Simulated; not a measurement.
# LaCo5: easy axis and its convergence

Spin–orbit coupling ties the moments of LaCo5 to the lattice. Along which direction, and how strongly?

Calculated with an electronic-structure code; LDA; plane-wave spin-polarised DFT, collinear, default PAW files, self-consistent single point.

In doubt: warnings of the run leave room for a lower electronic state (in some of the runs), so energies may not be the lowest and differences between runs may mislead.

## 1. Starting point

Symmetry: P6/mmm, No. 191, hexagonal system. The conventional cell has a = 5.109 Å, b = 5.109 Å, c = 3.970 Å, α = 90.00°, β = 90.00°, γ = 120.00°. Nearest to La lie 18 Co at 2.95 to 3.24 Å. Co has 9 Co at 2.47 to 2.95 Å and 3 La at 2.95 Å nearest. Nearest to Co lie 8 Co at 2.47 to 2.55 Å and 4 La at 3.24 Å. Farther neighbours are not listed.

## 2. Self-consistent state

The anisotropy is taken about the ferromagnetic state from the start «ferro +++++», the lowest with moments of 4 typed orders that finished; other orders were not tried. Wavevectors q are in fractions of the reciprocal vectors of the smallest cell of the crystal, not of the conventional one.

input.yaml reads:

```yaml
crystal:
  lattice:
    - [5.109, 0.0, 0.0]
    - [-2.5545, 4.4245237879, 0.0]
    - [0.0, 0.0, 3.97]
  atoms:
    - { symbol: La, position: [0.0, 0.0, 0.0] }
    - { symbol: Co, position: [0.3333333333, 0.6666666667, 0.0], spin: 2.0 }
    - { symbol: Co, position: [0.6666666667, 0.3333333333, 0.0], spin: 2.0 }
    - { symbol: Co, position: [0.5, 0.0, 0.5], spin: 2.0 }
    - { symbol: Co, position: [0.5, 0.5, 0.5], spin: 2.0 }
    - { symbol: Co, position: [0.0, 0.5, 0.5], spin: 2.0 }
magnetization:
  spin_polarized: true
kpoints:
  mp_grid: { grid: [10, 10, 12] }
hamiltonian:
  xc: lda
scf:
  occupations: { method: fermi_dirac, width: 0.1 }
  lower_state_search: "off"
checkpoint:
  write: ground.run
  compress: false
  write_wavefunctions: false
  write_every: 100000
```

Started as:

```console
dft run input.yaml --threads 4 --pin off --max-ram 8192MiB --backend cpu --events-out ev --progress --plain --runs-dir out
```

Numbers of over 12 decimals in the logs are rounded to 6 here.

Output:

```text
Engine: dft, aarch64-unknown-linux-gnu
Pseudopotentials: kind: paw
Pseudopotential: La, paw, valence charge 11, recommended cutoff 420 eV (normal), La.paw
Pseudopotential: Co, paw, valence charge 17, recommended cutoff 420 eV (normal), Co.paw
Functional definition: SPW92
  exchange = slater_x
  correlation = pw_c
Crystal: 6 atoms, lattice volume = 89.741 Å³
Basis set: ecut = 420 eV, 1783 PW (Γ)
Bands: 64, of which v1, the nominal top of the filled ones, is band 48 counted from 1 (47 counted from 0)
Symmetry: 24 space group operations
Space group: P6/mmm (ITA 191), of the structure as read, at distance tolerance 4.5e-5 Å
Magnetic group: BNS 191.233 (UNI 1463), of the structure as read, at distance tolerance 4.5e-5 Å
k-points: 98 of 1200
Non-local potential: La, projectors of the file, l = 0: 3, l = 1: 2, l = 2: 2, l = 3: 3
Non-local potential: Co, projectors of the file, l = 0: 3, l = 1: 2, l = 2: 3, l = 3: 1
PAW form: soft (Blöchl's): semilocal exchange-correlation on the pseudo side does not see the compensation charge
PAW frozen core: La, regenerated for the run's functional, and the local potential with it (the file was generated under x = pbe(κ = 0.804, μ = 0.219515), c = pbe(β = 0.066725))
PAW frozen core: Co, regenerated for the run's functional, and the local potential with it (the file was generated under x = pbe(κ = 0.804, μ = 0.219515), c = pbe(β = 0.066725))
PAW one-centre angular grid: La, 590 points (default); XC on 64 Gauss nodes
PAW one-centre angular grid: Co, 590 points (default); XC on 64 Gauss nodes
Initial density: superposition of atomic densities (chi_scale 0.1, normalization cell, long waves kept (reshape's long-wave potential 0.00 eV rms))
Starting moments: Σ|m| = 10 μB on 5 of 6 sites
Initial wavefunctions: pseudopotential atomic-orbital guess
Functional: x = slater, c = lda
SCF iter   1: F=—  HF=-31390.439018 eV  |F-HF|=—  |Δ(HF+E_count)|=         —  Δρ=7.59e-2 (↑7.59e-2 ↓7.50e-2)  dr2=1.20e1  dr2_m=5.59e-1  M=7.856 μB ∫|m|=8.641 μB  β_m=0.30  ethr=3.10e-3  ⟨swp⟩=4.2  Hψ=38903  notcnv=0
preconditioner: auto → Kerker (q_TF=auto, 2.759 Å⁻¹)  [metal: Δε(μ)=0.001 eV  Ē_g=5.767 eV  σ=0.100 eV  W_gap=0.00  n_scr=26 (ndim 8)  ℏωp=28.8 eV  f_vac=0.000  D(μ)=9.26/eV (n_scr^D=136)]
spin=Collinear: Kerker preconditioning applied to the charge; magnetization (m = ρ↑ − ρ↓) channel mixes plain (no charge-response kernel on spin).
SCF iter   2: F=—  HF=-31389.948526 eV  |F-HF|=—  |Δ(HF+E_count)|=   4.90e-1  Δρ=1.23e-1 (↑3.02e-2 ↓1.23e-1)  dr2=1.58e1  dr2_m=2.24e0  M=7.262 μB ∫|m|=8.069 μB  β_m=0.30  ethr=3.10e-3  ⟨swp⟩=2.0  Hψ=24332  notcnv=0
SCF iter   3: F=—  HF=-31389.946422 eV  |F-HF|=—  |Δ(HF+E_count)|=   2.10e-3  Δρ=1.16e-1 (↑2.65e-2 ↓1.16e-1)  dr2=1.43e1  dr2_m=2.09e0  M=7.051 μB ∫|m|=7.986 μB  β_m=0.30  ethr=3.10e-3  ⟨swp⟩=2.0  Hψ=20142  notcnv=0  defer=90
SCF iter   4: F=—  HF=-31389.515502 eV  |F-HF|=—  |Δ(HF+E_count)|=   4.31e-1  Δρ=1.55e-2 (↑1.34e-2 ↓1.55e-2)  dr2=4.53e-1  dr2_m=8.74e-2  M=7.106 μB ∫|m|=8.086 μB  β_m=0.30  ethr=3.10e-3  ⟨swp⟩=2.0  Hψ=16636  notcnv=0  defer=272
SCF iter   5: F=—  HF=-31389.865905 eV  |F-HF|=—  |Δ(HF+E_count)|=   3.50e-1  Δρ=8.89e-2 (↑1.54e-2 ↓8.89e-2)  dr2=8.13e0  dr2_m=1.21e0  M=7.019 μB ∫|m|=7.997 μB  β_m=0.30  ethr=4.72e-4  ⟨swp⟩=2.2  Hψ=25361  notcnv=0  defer=275
SCF iter   6: F=—  HF=-31389.556900 eV  |F-HF|=—  |Δ(HF+E_count)|=   3.09e-1  Δρ=1.63e-2 (↑6.88e-3 ↓1.63e-2)  dr2=3.66e-1  dr2_m=3.99e-2  M=6.968 μB ∫|m|=8.003 μB  β_m=0.30  ethr=4.72e-4  ⟨swp⟩=2.0  Hψ=20440  notcnv=0  defer=261
SCF iter   7: F=—  HF=-31389.522733 eV  |F-HF|=—  |Δ(HF+E_count)|=   3.42e-2  Δρ=1.25e-2 (↑4.17e-3 ↓1.25e-2)  dr2=8.75e-2  dr2_m=4.48e-2  M=6.941 μB ∫|m|=8.020 μB  β_m=0.30  ethr=3.81e-4  ⟨swp⟩=1.7  Hψ=14006  notcnv=0  defer=261
Mixer restart at iter 7: flushing history
spin-set hold released at iteration 7 (site moments contracting): the magnetisation degrees of freedom join the quasi-Newton model from the next iteration; the mixer history was flushed
SCF iter   8: F=—  HF=-31389.544182 eV  |F-HF|=—  |Δ(HF+E_count)|=   2.14e-2  Δρ=2.17e-2 (↑7.37e-3 ↓2.17e-2)  dr2=6.41e-1  dr2_m=5.07e-2  M=6.954 μB ∫|m|=8.040 μB  β_m=0.15  ethr=9.12e-5  ⟨swp⟩=2.0  Hψ=18293  notcnv=0  defer=261  recentre
SCF iter   9: F=—  HF=-31389.525619 eV  |F-HF|=—  |Δ(HF+E_count)|=   1.86e-2  Δρ=1.09e-2 (↑3.62e-3 ↓1.09e-2)  dr2=6.91e-2  dr2_m=3.33e-2  M=6.930 μB ∫|m|=8.023 μB  β_m=0.03  ethr=9.12e-5  ⟨swp⟩=2.0  Hψ=17308  notcnv=0  defer=258
[...]
SCF iter  11: F=—  HF=-31389.530680 eV  |F-HF|=—  |Δ(HF+E_count)|=   5.49e-3  Δρ=2.52e-3 (↑2.52e-3 ↓2.21e-3)  dr2=6.03e-4  dr2_m=4.43e-3  M=6.912 μB ∫|m|=8.029 μB  β_m=0.23  ethr=1.23e-6  ⟨swp⟩=2.0  Hψ=22408  notcnv=0  defer=258
SCF iter  12: F=—  HF=-31389.534544 eV  |F-HF|=—  |Δ(HF+E_count)|=   3.86e-3  Δρ=5.68e-4 (↑3.76e-4 ↓5.68e-4)  dr2=2.22e-4  dr2_m=1.51e-4  M=6.874 μB ∫|m|=8.031 μB  β_m=0.33  ethr=6.28e-7  ⟨swp⟩=2.0  Hψ=24401  notcnv=0  defer=258
SCF iter  13: F=—  HF=-31389.534495 eV  |F-HF|=—  |Δ(HF+E_count)|=   4.90e-5  Δρ=3.03e-4 (↑2.40e-4 ↓3.03e-4)  dr2=5.29e-5  dr2_m=3.02e-5  M=6.872 μB ∫|m|=8.029 μB  β_m=0.67  ethr=2.32e-7  ⟨swp⟩=2.3  Hψ=16397  notcnv=0  defer=258
SCF iter  14: F=—  HF=-31389.534558 eV  |F-HF|=—  |Δ(HF+E_count)|=   6.27e-5  Δρ=3.97e-4 (↑1.55e-4 ↓3.97e-4)  dr2=1.76e-4  dr2_m=3.16e-5  M=6.871 μB ∫|m|=8.028 μB  β_m=0.60  ethr=5.51e-8  ⟨swp⟩=2.1  Hψ=21882  notcnv=0  defer=258
SCF iter  15: F=—  HF=-31389.534553 eV  |F-HF|=—  |Δ(HF+E_count)|=   4.94e-6  Δρ=1.99e-4 (↑9.86e-5 ↓1.99e-4)  dr2=5.82e-5  dr2_m=2.99e-6  M=6.869 μB ∫|m|=8.025 μB  β_m=0.49  ethr=5.51e-8  ⟨swp⟩=2.0  Hψ=16999  notcnv=0  defer=258
SCF iter  16: F=—  HF=-31389.534547 eV  |F-HF|=—  |Δ(HF+E_count)|=   5.67e-6  Δρ=9.71e-5 (↑3.28e-5 ↓9.71e-5)  dr2=1.22e-5  dr2_m=1.37e-6  M=6.870 μB ∫|m|=8.025 μB  β_m=0.75  ethr=5.51e-8  ⟨swp⟩=2.1  Hψ=15051  notcnv=0  defer=258
SCF iter  17: F=—  HF=-31389.534547 eV  |F-HF|=—  |Δ(HF+E_count)|=   1.01e-7  Δρ=2.70e-5 (↑4.82e-6 ↓2.70e-5)  dr2=5.66e-7  dr2_m=1.62e-7  M=6.870 μB ∫|m|=8.025 μB  β_m=0.87  ethr=1.27e-8  ⟨swp⟩=1.1  Hψ=12339  notcnv=0  defer=258
SCF iter  18: F=—  HF=-31389.534547 eV  |F-HF|=—  |Δ(HF+E_count)|=   6.91e-8  Δρ=5.82e-5 (↑1.05e-5 ↓5.82e-5)  dr2=3.62e-6  dr2_m=4.78e-7  M=6.871 μB ∫|m|=8.025 μB  β_m=0.87  ethr=5.90e-10  ⟨swp⟩=1.5  Hψ=12960  notcnv=0  defer=258
SCF iter  19: F=—  HF=-31389.534547 eV  |F-HF|=—  |Δ(HF+E_count)|=   1.07e-7  Δρ=1.12e-5 (↑3.04e-6 ↓1.12e-5)  dr2=1.31e-7  dr2_m=1.77e-8  M=6.870 μB ∫|m|=8.025 μB  β_m=0.78  ethr=5.90e-10  ⟨swp⟩=2.0  Hψ=14441  notcnv=0  defer=258
SCF iter  20: F=-31389.534547 eV  HF=-31389.534547 eV  |F-HF|=2.48e-8  |Δ(HF+E_count)|=   4.72e-9  Δρ=4.70e-6 (↑1.50e-6 ↓4.70e-6)  dr2=2.84e-8  dr2_m=2.40e-9  M=6.870 μB ∫|m|=8.025 μB  ethr=1.04e-10  ⟨swp⟩=2.3  Hψ=22647  notcnv=0
SCF 1 converged in 20 iterations: F = -31389.534547 eV  dr2 = 2.84e-8
[...]
SCF converged after 20 iterations
Magnetization: 6.8704 μB (51.4352 up, 44.5648 down)
Absolute magnetization: 8.0254 μB (∫|ρ↑−ρ↓|, with the PAW one-centre terms)
Spin contamination: 0.2180 ħ² per cell (⟨S²⟩ above its minimum at these occupations)
Per-site moments (μB) at R_I (Å): [(-0.148980, 1.216744), (1.506962, 1.020084), (1.506962, 1.020084), (1.468821, 1.020084), (1.468821, 1.020084), (1.468821, 1.020084)]
Free energy (F): -31389.534547 eV
Harris-Foulkes:  -31389.534547 eV  (|F-HF|=2.48e-8)
Internal energy: -31389.199616 eV  (E = F + TS)
E sigma→0 (E₀):  -31389.367082 eV
Entropy (-TS):   -0.334931 eV (-55.822 meV/atom)
Fermi energy:    15.206853 eV
--- Per-component energies (eV) ---
  E_band       = -1470.183088
  E_kinetic    = 2461.118054
  E_local      = -18137.288048  (includes V_loc(G=0)·N_el)
  E_nonlocal   = 2400.684554
  E_hartree    = 7745.789606
  E_xc         = -923.097310
  E_vxc        = -1166.095488  (∫ρ·V_xc dr)
  E_paw        = -12510.192214  (= ΣΔE_a)
  E_vpaw       = -2520.171579  (= ΣTr[D̂ρ^β])
  E_aug_tail   = 0.000110  (compensation charges beyond the density's cutoff)
  E_ewald      = -12428.628339
  E_core_change = 2.413969  (= ΣΔE_core)
  E_smearing   = -0.334931  (= −TS)
  E_closure    = 0.000000  (closes the sum)
  Σ components = -31389.534547   (vs F -31389.534547, Δ=0.00e0)
```

The job ended after 23 s (4 threads of Arm Neoverse V2, shared host; peak memory 0.96 GiB; 91 s of CPU time).

Site moment by atom:

| atom | site moment (μB) |
| --- | --- |
| La1 | -0.15 |
| Co2 | 1.51 |
| Co3 | 1.51 |
| Co4 | 1.47 |
| Co5 | 1.47 |
| Co6 | 1.47 |

## 3. Anisotropy on a 12×12×14 mesh

Without spin–orbit coupling the computed energy does not depend on the moments' direction. This run adds it in second variation and turns the moments along several directions.

input.yaml, the sections that differ from step 2:

```yaml
crystal:
  lattice:
    - [5.109, 0.0, 0.0]
    - [-2.5545, 4.4245237879, 0.0]
    - [0.0, 0.0, 3.97]
  atoms:
    - { symbol: La, position: [0.0, 0.0, 0.0] }
    - { symbol: Co, position: [0.3333333333, 0.6666666667, 0.0], spin: 1.5 }
    - { symbol: Co, position: [0.6666666667, 0.3333333333, 0.0], spin: 1.5 }
    - { symbol: Co, position: [0.5, 0.0, 0.5], spin: 1.5 }
    - { symbol: Co, position: [0.5, 0.5, 0.5], spin: 1.5 }
    - { symbol: Co, position: [0.0, 0.5, 0.5], spin: 1.5 }
output:
  eigenstates:
    nscf_kmesh: { grid: [12, 12, 14] }
    top_band: c96
    magnetocrystalline_anisotropy: {}
checkpoint:
  read: ground.run
# magnetization, kpoints, hamiltonian, scf: as in step 2
```

Output:

```text
Warning: checkpoint.read: spin seed differs: saved …, current …; the loaded state replaces the seed-built initial guess (but the starting_ns of a DFT+U solve that opens without the state's occupation matrices), so the run may converge into the producing seed's basin, or, where the symmetry group that follows from this deck's starting moments and starting_ns does not hold the saved magnetisation, lose that magnetisation at its first build. Where atoms have moved since the state was saved, this difference can also decide whether moments are moved with them. A self-consistent run of this deck without the state starts from its starting moments and, under a DFT+U term, its starting_ns
[...]
Crystal: 6 atoms, lattice volume = 89.741 Å³
Basis set: ecut = 420 eV, 1783 PW (Γ)
Bands: 63, of which v1, the nominal top of the filled ones, is band 48 counted from 1 (47 counted from 0)
[... 1 set-up line left out ...]
[...]
k-points: 98 of 1200
[...]
Stability of the state it starts from, as read at its close in the collinear treatment: not read negative (Ritz values of 1 − χ₀K, real part plus size of imaginary part, from 0.57 to 0.67, by its mixing steps under the symmetry group of the SCF that read it); its run was given moments
Starting moments: Σ|m| = 7.5 μB on 5 of 6 sites; this step starts from the density that it was given
[...]
iter 1 solved again at ethr=4.33e-8 eV; its pass at ethr=3.10e-3 eV (dr2=4.16e-5 eV) is discarded
[...]
SCF iter   3: F=-31389.534547 eV  HF=-31389.534547 eV  |F-HF|=1.68e-9  |Δ(HF+E_count)|=   6.14e-9  Δρ=9.97e-7 (↑4.75e-7 ↓9.97e-7)  dr2=1.94e-9  dr2_m=8.06e-11  M=6.870 μB ∫|m|=8.025 μB  ethr=3.31e-11  ⟨swp⟩=1.0  Hψ=27146  notcnv=0
SCF 1 converged in 3 iterations: F = -31389.534547 eV  dr2 = 1.94e-9
[...]
NSCF: frozen V_eff on 152 k-points
Magnetocrystalline anisotropy: 0 of 152 k-points coupled
Magnetocrystalline anisotropy: 42 of 152 k-points coupled
[...]
Magnetocrystalline anisotropy: 152 of 152 k-points coupled
SCF converged after 3 iterations
Magnetization: 6.8705 μB (51.4352 up, 44.5648 down)
Absolute magnetization: 8.0255 μB (∫|ρ↑−ρ↓|, with the PAW one-centre terms)
[...]
Per-site moments (μB) at R_I (Å): [(-0.148981, 1.216744), (1.506978, 1.020084), (1.506978, 1.020084), (1.468814, 1.020084), (1.468814, 1.020084), (1.468814, 1.020084)]
Free energy (F): -31389.534547 eV
[...]
Internal energy: -31389.199617 eV  (E = F + TS)
E sigma→0 (E₀):  -31389.367082 eV
Entropy (-TS):   -0.334930 eV (-55.822 meV/atom)
Fermi energy:    15.206867 eV
[...]
--- Band table (eV; the first three rows and the last of 196) ---
  k-point 0 ↑: bands = [... 44 lower, 13.8329, 14.0706, 14.0706, 14.7940, 14.9077, 14.9077, 15.4554, 16.2674, ... 11 higher]
  k-point 1 ↑: bands = [... 44 lower, 13.8277, 14.0763, 14.0763, 14.7941, 14.8262, 14.8262, 15.4673, 16.2291, ... 11 higher]
  k-point 2 ↑: bands = [... 44 lower, 13.8138, 14.1024, 14.1024, 14.5974, 14.5974, 14.7942, 15.5050, 15.5487, ... 11 higher]
  k-point 97 ↓: bands = [... 44 lower, 15.1526, 15.2531, 15.3826, 15.4251, 15.6009, 15.9122, 16.0234, 16.4596, ... 11 higher]
```

The job ended after 1.7 min (4 threads; peak memory 1.9 GiB; 6.6 min of CPU time).

Read from the output:

```
free energy               : -31389.5345 eV
magnetization             : 6.870 μB
symmetry operations       : 24
final state               : ferromagnetic
kernel scale              : 1.014
Goldstone residual        : 0.01748
uniaxial constants K1, K2 : 0.6984, -0.005377 meV
K1, K2 by tetrahedra      : 1.146, -0.3547 meV
```

Force theorem, second variation; meV a cell from the first direction. Anisotropy, by row:

| x | y | z | energy (meV) | energy tetrahedra (meV) | beyond first order (meV) | spread (meV) | spread tetrahedra (meV) | on atom La1 (meV) | on atom Co2 (meV) | on atom Co3 (meV) | on atom Co4 (meV) | on atom Co5 (meV) |
| --- | --- | --- | --- | --- | --- | --- | --- | --- | --- | --- | --- | --- |
| 0 | 0 | 1 | 0 | 0 | 0.001989 | 0 | 0 | 0 | 0 | 0 | 0 | 0 |
| 1 | 0 | 0 | 0.693 | 0.7915 | 0.001055 | 0.02737 | 1.262 | 0.07431 | 0.126 | 0.126 | 0.172 | 0.07501 |
| 0.866 | 0.5 | 0 | 0.693 | 0.7911 | 0.001055 | 0.02738 | 1.262 | 0.0743 | 0.1259 | 0.1259 | 0.1395 | 0.1395 |
| 0.7071 | 0 | 0.7071 | 0.3479 | 0.4843 | 0.001551 | 0.01368 | 0.6709 | 0.03771 | 0.06451 | 0.06451 | 0.08608 | 0.03701 |

Energies count from the first direction. The columns «spread» are the scatter between sub-meshes. A cell here is the cell of the run, with 6 atoms. «Beyond first order» is the run's estimate of what its approximation leaves out. The last columns give the parts found on single atoms (the first five of 6), which need not add up to the whole.

The directions spread over 0.693 meV a cell, the easiest of those tried, (0.00, 0.00, 1.00), lying 0° from the conventional c axis. The largest of the run's measures of uncertainty (scatter between sub-meshes where computed, gap between the sums, terms beyond first order) is 1.26 meV.

## 4. Anisotropy on a 18×18×20 mesh

Differences of this size are sensitive to the sampling, so the pass is repeated on another mesh.

Changes to input.yaml since step 3:

```diff
@@ -23,3 +23,3 @@
   eigenstates:
-    nscf_kmesh: { grid: [12, 12, 14] }
+    nscf_kmesh: { grid: [18, 18, 20] }
     top_band: c96
```

Output:

```text
[...]
Crystal: 6 atoms, lattice volume = 89.741 Å³
Basis set: ecut = 420 eV, 1783 PW (Γ)
Bands: 63, of which v1, the nominal top of the filled ones, is band 48 counted from 1 (47 counted from 0)
[... 1 set-up line left out ...]
[...]
k-points: 98 of 1200
[...]
SCF iter   3: F=-31389.534547 eV  HF=-31389.534547 eV  |F-HF|=1.68e-9  |Δ(HF+E_count)|=   6.14e-9  Δρ=9.97e-7 (↑4.75e-7 ↓9.97e-7)  dr2=1.94e-9  dr2_m=8.06e-11  M=6.870 μB ∫|m|=8.025 μB  ethr=3.31e-11  ⟨swp⟩=1.0  Hψ=27146  notcnv=0
SCF 1 converged in 3 iterations: F = -31389.534547 eV  dr2 = 1.94e-9
[...]
Magnetocrystalline anisotropy: 0 of 407 k-points coupled
Magnetocrystalline anisotropy: 42 of 407 k-points coupled
[...]
Magnetocrystalline anisotropy: 407 of 407 k-points coupled
SCF converged after 3 iterations
Magnetization: 6.8705 μB (51.4352 up, 44.5648 down)
Absolute magnetization: 8.0255 μB (∫|ρ↑−ρ↓|, with the PAW one-centre terms)
[...]
Per-site moments (μB) at R_I (Å): [(-0.148981, 1.216744), (1.506978, 1.020084), (1.506978, 1.020084), (1.468814, 1.020084), (1.468814, 1.020084), (1.468814, 1.020084)]
Free energy (F): -31389.534547 eV
[...]
Internal energy: -31389.199617 eV  (E = F + TS)
E sigma→0 (E₀):  -31389.367082 eV
Entropy (-TS):   -0.334930 eV (-55.822 meV/atom)
Fermi energy:    15.206867 eV
[...]
--- Band table (eV; the first three rows and the last of 196) ---
  k-point 0 ↑: bands = [... 44 lower, 13.8329, 14.0706, 14.0706, 14.7940, 14.9077, 14.9077, 15.4554, 16.2674, ... 11 higher]
  k-point 1 ↑: bands = [... 44 lower, 13.8277, 14.0763, 14.0763, 14.7941, 14.8262, 14.8262, 15.4673, 16.2291, ... 11 higher]
  k-point 2 ↑: bands = [... 44 lower, 13.8138, 14.1024, 14.1024, 14.5974, 14.5974, 14.7942, 15.5050, 15.5487, ... 11 higher]
  k-point 97 ↓: bands = [... 44 lower, 15.1526, 15.2531, 15.3826, 15.4251, 15.6009, 15.9122, 16.0234, 16.4596, ... 11 higher]
```

Wall time 3.9 min (4 threads); peak memory 3.4 GiB; 15 min of CPU time.

This step gave:

```
free energy               : -31389.5345 eV
magnetization             : 6.870 μB
symmetry operations       : 24
final state               : ferromagnetic
kernel scale              : 1.014
Goldstone residual        : 0.01753
uniaxial constants K1, K2 : 0.7014, -0.005382 meV
K1, K2 by tetrahedra      : 1.252, -0.3507 meV
```

Force theorem, second variation; meV a cell from the first direction. Anisotropy, by row:

| x | y | z | energy (meV) | energy tetrahedra (meV) | beyond first order (meV) | spread (meV) | spread tetrahedra (meV) | on atom La1 (meV) | on atom Co2 (meV) | on atom Co3 (meV) | on atom Co4 (meV) | on atom Co5 (meV) |
| --- | --- | --- | --- | --- | --- | --- | --- | --- | --- | --- | --- | --- |
| 0 | 0 | 1 | 0 | 0 | 0.001992 | 0 | 0 | 0 | 0 | 0 | 0 | 0 |
| 1 | 0 | 0 | 0.696 | 0.899 | 0.001055 | 0.01938 | 0.4678 | 0.07703 | 0.1251 | 0.1251 | 0.1722 | 0.07583 |
| 0.866 | 0.5 | 0 | 0.696 | 0.9045 | 0.001055 | 0.01938 | 0.4627 | 0.07703 | 0.1251 | 0.1251 | 0.1399 | 0.1399 |
| 0.7071 | 0 | 0.7071 | 0.3493 | 0.5382 | 0.001552 | 0.009685 | 0.2665 | 0.03908 | 0.06407 | 0.06407 | 0.08616 | 0.03741 |

The directions spread over 0.696 meV a cell, the easiest of those tried, (0.00, 0.00, 1.00), lying 0° from the conventional c axis. The largest of the run's measures of uncertainty (scatter between sub-meshes where computed, gap between the sums, terms beyond first order) is 0.468 meV.

## 5. The meshes together

| mesh | range of energies (meV a cell) | easiest, from c (°) | time |
| --- | --- | --- | --- |
| 12×12×14 | 0.693 | 0 | 1.7 min |
| 18×18×20 | 0.696 | 0 | 3.9 min |

## 6. Summary of results

| Property | Result |
| --- | --- |
| easiest direction tried | (0.00, 0.00, 1.00) |
| angle of the lowest from c | 0° |
| spread of the directions' energies | 0.696 meV a cell |

In words: On the finest mesh the easiest of the directions tried lies 0° from the c axis, and turning to the hardest one tried costs 0.696 meV a cell of 6 atoms; the run's largest measure of uncertainty is 0.468 meV. Between the last two meshes the direction of the smeared sum stays and the size goes from 0.693 to 0.696 meV.

Caveats: The anisotropy comes from the force theorem. The anisotropy from dipole–dipole forces, which matters for large moments, is not included. The cell is a database entry; whether it is the phase that this substance takes at low temperature was not checked, so the results belong to this structure alone. The program's own search for lower states was off in the run that this rests on.

[Logs and program files are shortened in this print: banners, set-up blocks, solver, clock and traceback lines can be left out without a mark of their own.]

[Logs are printed without paths, hosts, clocks, repeated set-up lines and the standing remarks that a program may print on its own settings, such as how far it seeks lower states.]

[Hosts, paths, dates, database ids (printed as entryN), source tags and the programs' standing remarks are cut or masked in the printed files.]

[Where a cell is said to come from a database of computed structures, the database is the Materials Project.]
